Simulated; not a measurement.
# Li3As (P6_3/mmc): the host for defect calculations

Aim: the runs on the perfect crystal Li3As (P6_3/mmc) that a defect calculation needs first.

Calculated with an electronic-structure code; plane-wave PAW DFT, PBEsol; relaxation of the host's cell and atoms, in the first sound run; inputs show where later runs differ.

**1. The structure**

Symmetry: P6_3/mmc, No. 194, hexagonal system. The conventional cell has a = 4.341 Å, b = 4.341 Å, c = 7.746 Å, α = 90.00°, β = 90.00°, γ = 120.00°. Nearest to Li lie 3 As at 2.51 Å and 6 Li at 2.81 Å. Li has 7 Li at 2.55 to 2.83 Å and 4 As at 2.60 to 2.81 Å nearest. Nearest to As lie 11 Li at 2.51 to 2.81 Å. Farther neighbours are not listed.

**2. Host cell relaxation**

Cell and atoms are relaxed together, until forces and stress fall under their thresholds.

Contents of cell/input.yaml:

```yaml
crystal:
  lattice:
    - [4.3414715, 0.0, 0.0]
    - [-2.1707357, 3.7598246, 0.0]
    - [0.0, 0.0, 7.745609]
  atoms:
    - { symbol: Li, position: [0.0, 0.0, 0.25] }
    - { symbol: Li, position: [0.0, 0.0, 0.75] }
    - { symbol: Li, position: [0.33333333, 0.66666667, 0.585215] }
    - { symbol: Li, position: [0.66666667, 0.33333333, 0.085215] }
    - { symbol: Li, position: [0.66666667, 0.33333333, 0.414785] }
    - { symbol: Li, position: [0.33333333, 0.66666667, 0.914785] }
    - { symbol: As, position: [0.33333333, 0.66666667, 0.25] }
    - { symbol: As, position: [0.66666667, 0.33333333, 0.75] }
basis:
  ecutwfc: 420
  xc_grid: 2
hamiltonian:
  xc: pbesol
kpoints:
  mp_grid: { grid: [7, 7, 4] }
scf:
  occupations: { method: fixed }
  max_iter: 100
relax:
  f_tol: 0.005
  max_steps: 60
  cell: {}
output:
  forces: true
  stress: true
checkpoint:
  write: "../cell.run"
  compress: false
  write_wavefunctions: false
  write_every: 100000
```

On the command line:

```sh
$ dft run input.yaml --threads 4 --pin off --max-ram 6594MiB --backend cpu --events-out ev --progress --plain --runs-dir out
```

Numbers of over 12 decimals in the logs are rounded to 6 here.

The program printed:

```text
[... repeated set-up lines and file paths are left out, and long positions are rounded to six places ...]
Engine: dft, aarch64-unknown-linux-gnu
Pseudopotentials: kind: paw
Pseudopotential: Li, paw, valence charge 3, recommended cutoff 420 eV (normal), Li.paw
Pseudopotential: As, paw, valence charge 15, recommended cutoff 420 eV (normal), As.paw
Functional definition: PBEsol
  exchange = pbesol_x
  correlation = pbesol_c
Crystal: 8 atoms, lattice volume = 126.433 Å³
Basis set: ecut = 420 eV, 2443 PW (Γ), exchange–correlation on 60×60×108 points (8 copies of the dense FFT grid, shifted against one another)
Bands: 32, of which v1, the nominal top of the filled ones, is band 24 counted from 1 (23 counted from 0)
Symmetry: 24 space group operations
Space group: P63/mmc (ITA 194), of the structure as read, at distance tolerance 5.0e-5 Å
k-points: 24 of 196
Non-local potential: Li, projectors of the file, l = 0: 3, l = 1: 2, l = 2: 1
Non-local potential: As, projectors of the file, l = 0: 2, l = 1: 2, l = 2: 3, l = 3: 1
PAW form: soft (Blöchl's): semilocal exchange-correlation on the pseudo side does not see the compensation charge
PAW frozen core: As, regenerated for the run's functional, and the local potential with it (the file was generated under x = pbe(κ = 0.804, μ = 0.219515), c = pbe(β = 0.066725))
PAW one-centre angular grid: Li, 110 points (default); XC on 64 Gauss nodes
PAW one-centre angular grid: As, 590 points (default); XC on 64 Gauss nodes
Initial density: superposition of atomic densities (neutral atoms: chi_scale 0, normalization atom), corrected by the library's trained network
Initial wavefunctions: pseudopotential atomic-orbital guess
Functional: x = pbesol(κ = 0.804, μ = 0.123457), c = pbesol(β = 0.046)
SCF iter   1: F=—  HF=-10849.747906 eV  |F-HF|=—  |Δ(HF+E_count)|=         —  Δρ=2.23e-3  dr2=6.20e-3  ethr=1.77e-3  ⟨swp⟩=4.6  Hψ=2712  notcnv=0  defer=123
preconditioner: auto → Resta (q_TF=auto, 2.322 Å⁻¹)  ε∞=3.6  [insulator: Δε(μ)=0.748 eV  Ē_g=8.179 eV  n_scr=22 (ndim 8)  ℏωp=13.2 eV  f_vac=0.000  ε∞_Penn≈3.6]
SCF iter   2: F=—  HF=-10849.742466 eV  |F-HF|=—  |Δ(HF+E_count)|=   5.44e-3  Δρ=1.19e-3  dr2=2.33e-3  ethr=1.29e-5  ⟨swp⟩=2.0  Hψ=1577  notcnv=0  defer=144
SCF iter   3: F=—  HF=-10849.741630 eV  |F-HF|=—  |Δ(HF+E_count)|=   8.36e-4  Δρ=3.08e-4  dr2=9.75e-5  ethr=4.86e-6  ⟨swp⟩=2.0  Hψ=1332  notcnv=0  defer=120
automatic band count: iteration 3 solves 31 bands in place of 32: the levels show a gap, and the empty bands left out lie too high to hold charge; the band table lists the bands solved (type scf.n_extra_bands for more)
SCF iter   4: F=—  HF=-10849.741644 eV  |F-HF|=—  |Δ(HF+E_count)|=   1.42e-5  Δρ=1.18e-4  dr2=2.05e-5  ethr=2.03e-7  ⟨swp⟩=1.0  Hψ=708  notcnv=0  defer=38
SCF iter   5: F=—  HF=-10849.741648 eV  |F-HF|=—  |Δ(HF+E_count)|=   4.50e-6  Δρ=2.82e-5  dr2=1.52e-6  ethr=4.27e-8  ⟨swp⟩=2.7  Hψ=1153  notcnv=0  defer=38
SCF iter   6: F=—  HF=-10849.741648 eV  |F-HF|=—  |Δ(HF+E_count)|=   5.12e-7  Δρ=1.15e-5  dr2=1.41e-7  ethr=3.16e-9  ⟨swp⟩=2.0  Hψ=1140  notcnv=0  defer=38
SCF iter   7: F=-10849.741648 eV  HF=-10849.741648 eV  |F-HF|=6.76e-9  |Δ(HF+E_count)|=   5.92e-8  Δρ=2.50e-6  dr2=1.46e-8  ethr=2.08e-10  ⟨swp⟩=3.9  Hψ=2044  notcnv=0
SCF 1 converged in 7 iterations: F = -10849.741648 eV  dr2 = 1.46e-8
  greatest PAW one-centre occupation: 1.000 electrons in one spin orbital (limit 2), on the Li atom at site 1 (counted from 0), in its partial waves of l = 0
relax step   1: F+E_penalty+E_count = -10849.74164798 eV  Δ(F+E_penalty+E_count) = +0.000e0 eV  max|allowed force component| = 2.353e-2 eV/Å  Δτ_max = 0.0000 Å  P = -0.301 GPa  Ω = 126.433 Å³  (7 SCF iters, dr2 threshold 1.00e-7 eV, accepted)
[... the SCF cycles and remarks between the steps are left out from here to the last step ...]
relax step   2: F+E_penalty+E_count = -10849.74272324 eV  Δ(F+E_penalty+E_count) = -1.075e-3 eV  max|allowed force component| = 1.804e-2 eV/Å  Δτ_max = 0.0075 Å  P = +0.012 GPa  Ω = 125.401 Å³  energy of the carried Pulay correction = +6.643e-5 eV  (4 SCF iters, dr2 threshold 3.00e-7 eV, accepted)
relax step   3: F+E_penalty+E_count = -10849.74290017 eV  Δ(F+E_penalty+E_count) = -1.769e-4 eV  max|allowed force component| = 1.787e-3 eV/Å  Δτ_max = 0.0031 Å  P = -0.010 GPa  Ω = 125.443 Å³  energy of the carried Pulay correction = +6.369e-5 eV  (4 SCF iters, dr2 threshold 2.23e-8 eV, accepted)
Initial wavefunctions: pseudopotential atomic-orbital guess (no wavefunctions were taken with the density)
iter 1 solved again at ethr=7.17e-7 eV; its pass at ethr=3.10e-3 eV (dr2=3.44e-4 eV) is discarded
SCF iter   1: F=—  HF=-10849.742841 eV  |F-HF|=—  |Δ(HF+E_count)|=         —  Δρ=4.51e-6  dr2=1.53e-8  ethr=7.17e-7  ⟨swp⟩=2.0  Hψ=3829  notcnv=0  defer=140
eigensolver tolerance schedule: the retry pair's looser diagonalisation over-reported the residual by 22472.77 of it (diagonalisation noise at an unbounded share of the residual, at the tolerance the schedule requests for it); [...]
SCF iter   2: F=—  HF=-10849.742841 eV  |F-HF|=—  |Δ(HF+E_count)|=   2.59e-7  Δρ=2.31e-6  dr2=4.74e-9  ethr=3.19e-11  ⟨swp⟩=2.0  Hψ=1285  notcnv=0  defer=92
SCF iter   3: F=—  HF=-10849.742841 eV  |F-HF|=—  |Δ(HF+E_count)|=   1.27e-9  Δρ=6.54e-7  dr2=5.01e-10  ethr=9.87e-12  ⟨swp⟩=2.3  Hψ=1218  notcnv=0  defer=92
SCF iter   4: F=—  HF=-10849.742841 eV  |F-HF|=—  |Δ(HF+E_count)|=  5.46e-12  Δρ=2.85e-7  dr2=9.14e-11  ethr=1.04e-12  ⟨swp⟩=2.0  Hψ=841  notcnv=0  defer=92
SCF iter   5: F=-10849.742841 eV  HF=-10849.742841 eV  |F-HF|=3.64e-12  |Δ(HF+E_count)|=  3.64e-11  Δρ=6.44e-8  dr2=5.31e-12  ethr=1.00e-12  ⟨swp⟩=3.4  Hψ=2034  notcnv=0
SCF 4 converged in 5 iterations: F = -10849.742841 eV  dr2 = 5.31e-12
relax step   4: F+E_penalty+E_count = -10849.74284104 eV  Δ(F+E_penalty+E_count) = +5.914e-5 eV  max|allowed force component| = 1.775e-3 eV/Å  Δτ_max = 0.0000 Å  P = -0.010 GPa  Ω = 125.443 Å³  stress off target by 1.54e-2 GPa  SCF on the basis re-selected at this cell (its energy is not comparable with the rows above)  (5 SCF iters)
basis re-selected at this cell: Δ(F+E_penalty+E_count) = +5.914e-5 eV, ΔP = -0.000 GPa vs the last step (what re-selecting the basis moved, of the pressure what is left beyond the Pulay correction that the steps carried, after the strain that the cell walked [...]
SCF converged after 5 iterations
Free energy (F): -10849.742841 eV
Harris-Foulkes:  -10849.742841 eV  (|F-HF|=3.64e-12)
Internal energy: -10849.742841 eV  (E = F + TS)
E sigma→0 (E₀):  -10849.742841 eV
Fermi energy:    4.437429 eV
--- Per-component energies (eV) ---
  E_band       = -1067.042771
  E_kinetic    = 341.991972
  E_local      = -4984.001553  (includes V_loc(G=0)·N_el)
  E_nonlocal   = -1534.548699
  E_hartree    = 2481.925736
  E_xc         = -223.027551
  E_vxc        = -243.884199  (∫ρ·V_xc dr)
  E_paw        = -3705.103529  (= ΣΔE_a)
  E_vpaw       = 389.548250  (= ΣTr[D̂ρ^β])
  E_aug_tail   = 0.000113  (compensation charges beyond the density's cutoff)
  E_ewald      = -3228.912187
  E_core_change = 1.932857  (= ΣΔE_core)
  E_smearing   = -0.000000  (= −TS)
  E_closure    = -0.000000  (closes the sum)
  Σ components = -10849.742841   (vs F -10849.742841, Δ=0.00e0)
--- Forces (eV/Å), atoms counted from 1 ---
  atom   1  Li     0.00000000     0.00000000    -0.00000000
  atom   2  Li    -0.00000000    -0.00000000     0.00000000
  atom   3  Li    -0.00000000     0.00000000     0.00177506
  atom   4  Li     0.00000000    -0.00000000     0.00177506
  atom   5  Li     0.00000000    -0.00000000    -0.00177506
  atom   6  Li     0.00000000     0.00000000    -0.00177506
  atom   7  As     0.00000000     0.00000000     0.00000000
  atom   8  As    -0.00000000    -0.00000000    -0.00000000
  max |Σ_I F_I| component: 4.63e-17 eV/Å
--- Stress (GPa, compression-positive) ---
       -0.007435       0.000000      -0.000000
        0.000000      -0.007435       0.000000
       -0.000000       0.000000      -0.015354
  P = ⅓ Tr σ = -0.0101 GPa (-0.101 kbar)
--- Relaxed structure (3 steps of the walk, 3 accepted, 1 SCFs on fresh bases) ---
  F+E_penalty+E_count = -10849.74284104 eV   max|allowed force component| = 1.775e-3 eV/Å   (the final SCF, on the basis selected at the relaxed cell)
  cell:  # Å, volume = 125.4430 Å³
    - [4.329033, -2.8784803840479244e-8, 0.0]
    - [-2.164516, 3.749052, 0.0]
    - [0.0, 0.0, 7.729191]
  atoms:
    - { symbol: Li, position: [0, 0, 0.25] }
    - { symbol: Li, position: [0, 0, 0.75] }
    - { symbol: Li, position: [0.333333, 0.666667, 0.584635] }
    - { symbol: Li, position: [0.666667, 0.333333, 0.084635] }
    - { symbol: Li, position: [0.666667, 0.333333, 0.415365] }
    - { symbol: Li, position: [0.333333, 0.666667, 0.915365] }
    - { symbol: As, position: [0.333333, 0.666667, 0.25] }
    - { symbol: As, position: [0.666667, 0.333333, 0.75] }
```

Run time: 5 s. Hardware: 4 threads of Arm Neoverse V1, shared host; peak memory 0.48 GiB.

Relaxation path:

```
step  energy less that of the first step (eV)  largest force component (eV/Å)  pressure (GPa)  volume (Å³)
   1                                   0.0000                          0.0235           -0.30       126.43
   2                                  -0.0011                          0.0180            0.01       125.40
   3                                  -0.0013                          0.0018           -0.01       125.44
  4*                                  -0.0012                          0.0018           -0.01       125.44
```

Relaxation steps marked * repeat the geometry before them on a plane-wave basis chosen anew for their cell, so energy and pressure can jump there.

The run keeps the 24 symmetry operations that it works with, so distortions that break them were not tested.

```
conventional cell, symmetrised  before  after  change
                         a (Å)   4.341  4.329  -0.3 %
                         b (Å)   4.341  4.329  -0.3 %
                         c (Å)   7.746  7.729  -0.2 %
              volume (Å³/atom)   15.80  15.68  -0.8 %
```

Numbers from this step:

```
pressure : -0.01007 GPa
```

The cell shrank by 0.8 % in volume.

**3. Dielectric tensors of the host**

The response to a uniform electric field gives the electronic dielectric tensor.

This step: plane-wave PAW DFPT, PBEsol; dielectric tensors, Born charges and zone-centre modes of the host.

Contents of eps/input.yaml:

```yaml
crystal:
  lattice:
    - [4.3290325461, -2.88e-08, 0.0]
    - [-2.1645162481, 3.7490521731, 0.0]
    - [0.0, 0.0, 7.7291909424]
  atoms:
    - { symbol: Li, position: [0.0, 0.0, 0.25] }
    - { symbol: Li, position: [0.0, 0.0, 0.75] }
    - { symbol: Li, position: [0.3333333333, 0.6666666667, 0.5846347428] }
    - { symbol: Li, position: [0.6666666667, 0.3333333333, 0.0846347428] }
    - { symbol: Li, position: [0.6666666667, 0.3333333333, 0.4153652572] }
    - { symbol: Li, position: [0.3333333333, 0.6666666667, 0.9153652572] }
    - { symbol: As, position: [0.3333333333, 0.6666666667, 0.25] }
    - { symbol: As, position: [0.6666666667, 0.3333333333, 0.75] }
basis:
  ecutwfc: 420
hamiltonian:
  xc: pbesol
kpoints:
  mp_grid: { grid: [6, 6, 3] }
scf:
  occupations: { method: fixed }
  max_iter: 100
phonons:
  method: dfpt
  dielectric: true
  rigid_motions: translations
```

The program printed:

```text
[...]
Crystal: 8 atoms, lattice volume = 125.443 Å³
Basis set: ecut = 420 eV, 2443 PW (Γ), exchange–correlation on 60×60×108 points (8 copies of the dense FFT grid, shifted against one another)
Bands: 32, of which v1, the nominal top of the filled ones, is band 24 counted from 1 (23 counted from 0)
Symmetry: 24 space group operations
k-points: 34 of 108 (irreducible under 2 space group operations, time reversal used)
[...]
SCF iter   1: F=—  HF=-10849.745628 eV  |F-HF|=—  |Δ(HF+E_count)|=         —  Δρ=2.23e-3  dr2=6.00e-3  ethr=1.77e-3  ⟨swp⟩=4.5  Hψ=3909  notcnv=0  defer=168
[...]
SCF iter   9: F=-10849.739586 eV  HF=-10849.739586 eV  |F-HF|=1.82e-12  |Δ(HF+E_count)|=  1.09e-11  Δρ=4.76e-8  dr2=4.48e-12  ethr=1.00e-12  ⟨swp⟩=11.4  Hψ=6581  notcnv=0
SCF 1 converged in 9 iterations: F = -10849.739586 eV  dr2 = 4.48e-12
[...]
NSCF: frozen V_eff on 4 k-points
DFPT response loops at Γ: preconditioner auto → Resta (q_TF=auto, 2.325 Å⁻¹)  ε∞=10.5 (no band partly filled); β = 1.00, the filter's whole step (`scf.mixing.beta` (0.50) is not read by the response loops at its default; [...]
── the response to a field inside a basis, on 10×10×6 k-points: an SCF that follows is theirs, and a resumed run solves both again ──
Bands: 25, of which v1, the nominal top of the filled ones, is band 24 counted from 1 (23 counted from 0)
k-points: 90 of 600 (irreducible under 8 space group operations)
[...]
Eigensolver: Dense (90 Hₖ)
SCF iter   1: F=—  HF=-10849.727763 eV  |F-HF|=—  |Δ(HF+E_count)|=         —  Δρ=1.11e-4  dr2=1.96e-5  ethr=1.00e-1
[...]
SCF iter   4: F=-10849.727759 eV  HF=-10849.727759 eV  |F-HF|=1.78e-8  |Δ(HF+E_count)|=   5.49e-9  Δρ=6.05e-6  dr2=6.03e-8  ethr=2.19e-9
SCF 1 converged in 4 iterations: F = -10849.727759 eV  dr2 = 6.03e-8
[...]
WARN: field response: ε∞ stands inside a basis, on 10×10×6 points; [...]
SCF converged after 9 iterations
Free energy (F): -10849.739586 eV
[...]
Internal energy: -10849.739586 eV  (E = F + TS)
E sigma→0 (E₀):  -10849.739586 eV
Fermi energy:    4.438743 eV
[...]
--- Band table (eV; the first three rows and the last of 34) ---
[...]
[... further k-points left out ...]
--- Phonons (Γ-DFPT): 6 representative perturbations + reference, on 34 of 108 k-points (Σ response iterations 19) ---
  k mesh reduced under 2 symmetry operations, with k and −k counted as one. Each operation leaves every solved perturbation unchanged. A smaller set is not considered because the run solves the response to a homogeneous field
  ASR residual: 6.367e-5 → 0.000e0 eV/Å²; symmetrization residual: 4.789e-6 eV/Å²
  ASR residual per site (eV/Å²): 6.29e-6 6.29e-6 1.90e-5 1.90e-5 1.90e-5 1.90e-5 6.37e-5 6.37e-5
  Γ frequencies (cm⁻¹): 0.00 0.00 0.00 81.28 81.28 140.99 180.51 198.69 216.81 216.81 240.04 240.04 305.54 305.54 307.13 307.13 308.49 337.71 437.50 437.50 439.76 440.96 440.96 465.82
  ε∞ (high-frequency dielectric tensor):
        7.531388    -0.000000     0.000000
       -0.000000     7.531388     0.000000
        0.000000     0.000000     7.639648
  ε⁰ (static dielectric tensor: ions relaxed, cell fixed):
       12.050347    -0.000000     0.000000
       -0.000000    12.050347     0.000000
        0.000000     0.000000    12.199437
  ε⁰ − ε∞ (ionic part):
        4.518960    -0.000000     0.000000
       -0.000000     4.518960     0.000000
        0.000000     0.000000     4.559789
  softest optical mode at Γ: 81.28 cm⁻¹; the repairs (sum rule, projections) moved no ω² at Γ by more than (2.29 cm⁻¹)²
  Born effective charges Z* (e; rows j = field, columns β = displacement):
    site 0:
         0.98418   -0.00000    0.00000
        -0.00000    0.98418   -0.00000
         0.00000   -0.00000    0.41693
    site 1:
         0.98418   -0.00000    0.00000
        -0.00000    0.98418   -0.00000
         0.00000   -0.00000    0.41693
    site 2:
         0.76811   -0.00000   -0.00000
        -0.00000    0.76811    0.00000
        -0.00000    0.00000    1.01889
    site 3:
         0.76811   -0.00000   -0.00000
        -0.00000    0.76811    0.00000
        -0.00000   -0.00000    1.01889
    site 4:
         0.76811   -0.00000   -0.00000
        -0.00000    0.76811    0.00000
         0.00000    0.00000    1.01889
    site 5:
         0.76811   -0.00000    0.00000
        -0.00000    0.76811    0.00000
        -0.00000    0.00000    1.01889
    site 6:
        -2.52040    0.00000    0.00000
         0.00000   -2.52040   -0.00000
         0.00000   -0.00000   -2.45470
    site 7:
        -2.52040    0.00000    0.00000
         0.00000   -2.52040   -0.00000
         0.00000   -0.00000   -2.45470
  Z* charge neutrality: 2.840e-3 e pre-enforcement
  solved inside a basis spanned on kpoints, on 10×10×6 k-points, its susceptibility summed on 14×14×8: ε∞ is read to err by 2.6e-2, Z* by 1.8e-2 e (field_mesh: kpoints solves on kpoints); Z* is corrected for what the basis lacks
  optical modes at Γ without the LO–TO term, one row a degenerate level:
      ω (cm⁻¹)  modes    IR ((D/Å)²/amu)
         81.28      2             0.0000
        140.99      1             0.0000
        180.51      1             3.5672
        198.69      1             0.0000
        216.81      2             0.0000
        240.04      2            28.1463
        305.54      2             0.0000
        307.13      2             0.0000
        308.49      1            15.1037
        337.71      1             0.0000
        437.50      2             8.2486
        439.76      1             0.0000
        440.96      2             0.0000
        465.82      1             0.0000
  optical modes at Γ + LO–TO along q̂ = [1.0000, 0.0000, 0.0000]:
      ω (cm⁻¹)  modes    IR ((D/Å)²/amu)
         81.28      2             0.0000
        140.99      1             0.0000
        180.51      1             3.5672
        198.69      1             0.0000
        216.81      2             0.0000
        240.04      1            14.0731
        294.61      1            11.6022
        305.54      2             0.0000
        307.13      2             0.0000
        308.49      1            15.1037
        337.71      1             0.0000
        437.50      1             4.1243
        439.76      1             0.0000
        440.96      2             0.0000
        450.90      1             6.5952
        465.82      1             0.0000
  optical modes at Γ + LO–TO along q̂ = [0.0000, 1.0000, 0.0000]:
      ω (cm⁻¹)  modes    IR ((D/Å)²/amu)
         81.28      2             0.0000
        140.99      1             0.0000
        180.51      1             3.5672
        198.69      1             0.0000
        216.81      2             0.0000
        240.04      1            14.0731
        294.61      1            11.6022
        305.54      2             0.0000
        307.13      2             0.0000
        308.49      1            15.1037
        337.71      1             0.0000
        437.50      1             4.1243
        439.76      1             0.0000
        440.96      2             0.0000
        450.90      1             6.5952
        465.82      1             0.0000
  optical modes at Γ + LO–TO along q̂ = [0.0000, 0.0000, 1.0000]:
      ω (cm⁻¹)  modes    IR ((D/Å)²/amu)
         81.28      2             0.0000
        140.99      1             0.0000
        193.90      1             1.3778
        198.69      1             0.0000
        216.81      2             0.0000
        240.04      2            28.1463
        305.54      2             0.0000
        307.13      2             0.0000
        337.71      1             0.0000
        362.92      1            17.2932
        437.50      2             8.2486
        439.76      1             0.0000
        440.96      2             0.0000
        465.82      1             0.0000
```

Elapsed: 84 s, on 4 threads; peak memory 1.2 GiB.

Electronic dielectric tensor:

```
7.53 0.00 0.00
0.00 7.53 0.00
0.00 0.00 7.64
```

Static dielectric tensor:

```
12.05  0.00  0.00
 0.00 12.05  0.00
 0.00  0.00 12.20
```

The principal values of the electronic dielectric tensor are 7.53, 7.53 and 7.64. The principal values of the static dielectric tensor are 12.05, 12.05 and 12.20.

**4. Results**

- primitive cell vectors, lengths: 4.329, 4.329, 7.729 Å
- electronic dielectric constant: principal values (7.53, 7.53, 7.64)
- static dielectric constant: principal values (12.05, 12.05, 12.20)
- gap on the k-mesh of the response run (PBEsol): 0.55 eV

What this shows: The k-mesh can miss the band edges, so this gap is an upper bound at this level. All at zero temperature.

[Logs are printed without paths, hosts, clocks, repeated set-up lines and the standing remarks that a program may print on its own settings, such as how far it seeks lower states.]

[Hosts, paths, dates, database ids (printed as entryN), source tags and the programs' standing remarks are cut or masked in the printed files.]

[Runs of the host that timed out are not shown.]

[For some hosts the program warned that the k-mesh of the response run may be too coarse for force constants and the static dielectric constant; such warnings are not always shown.]
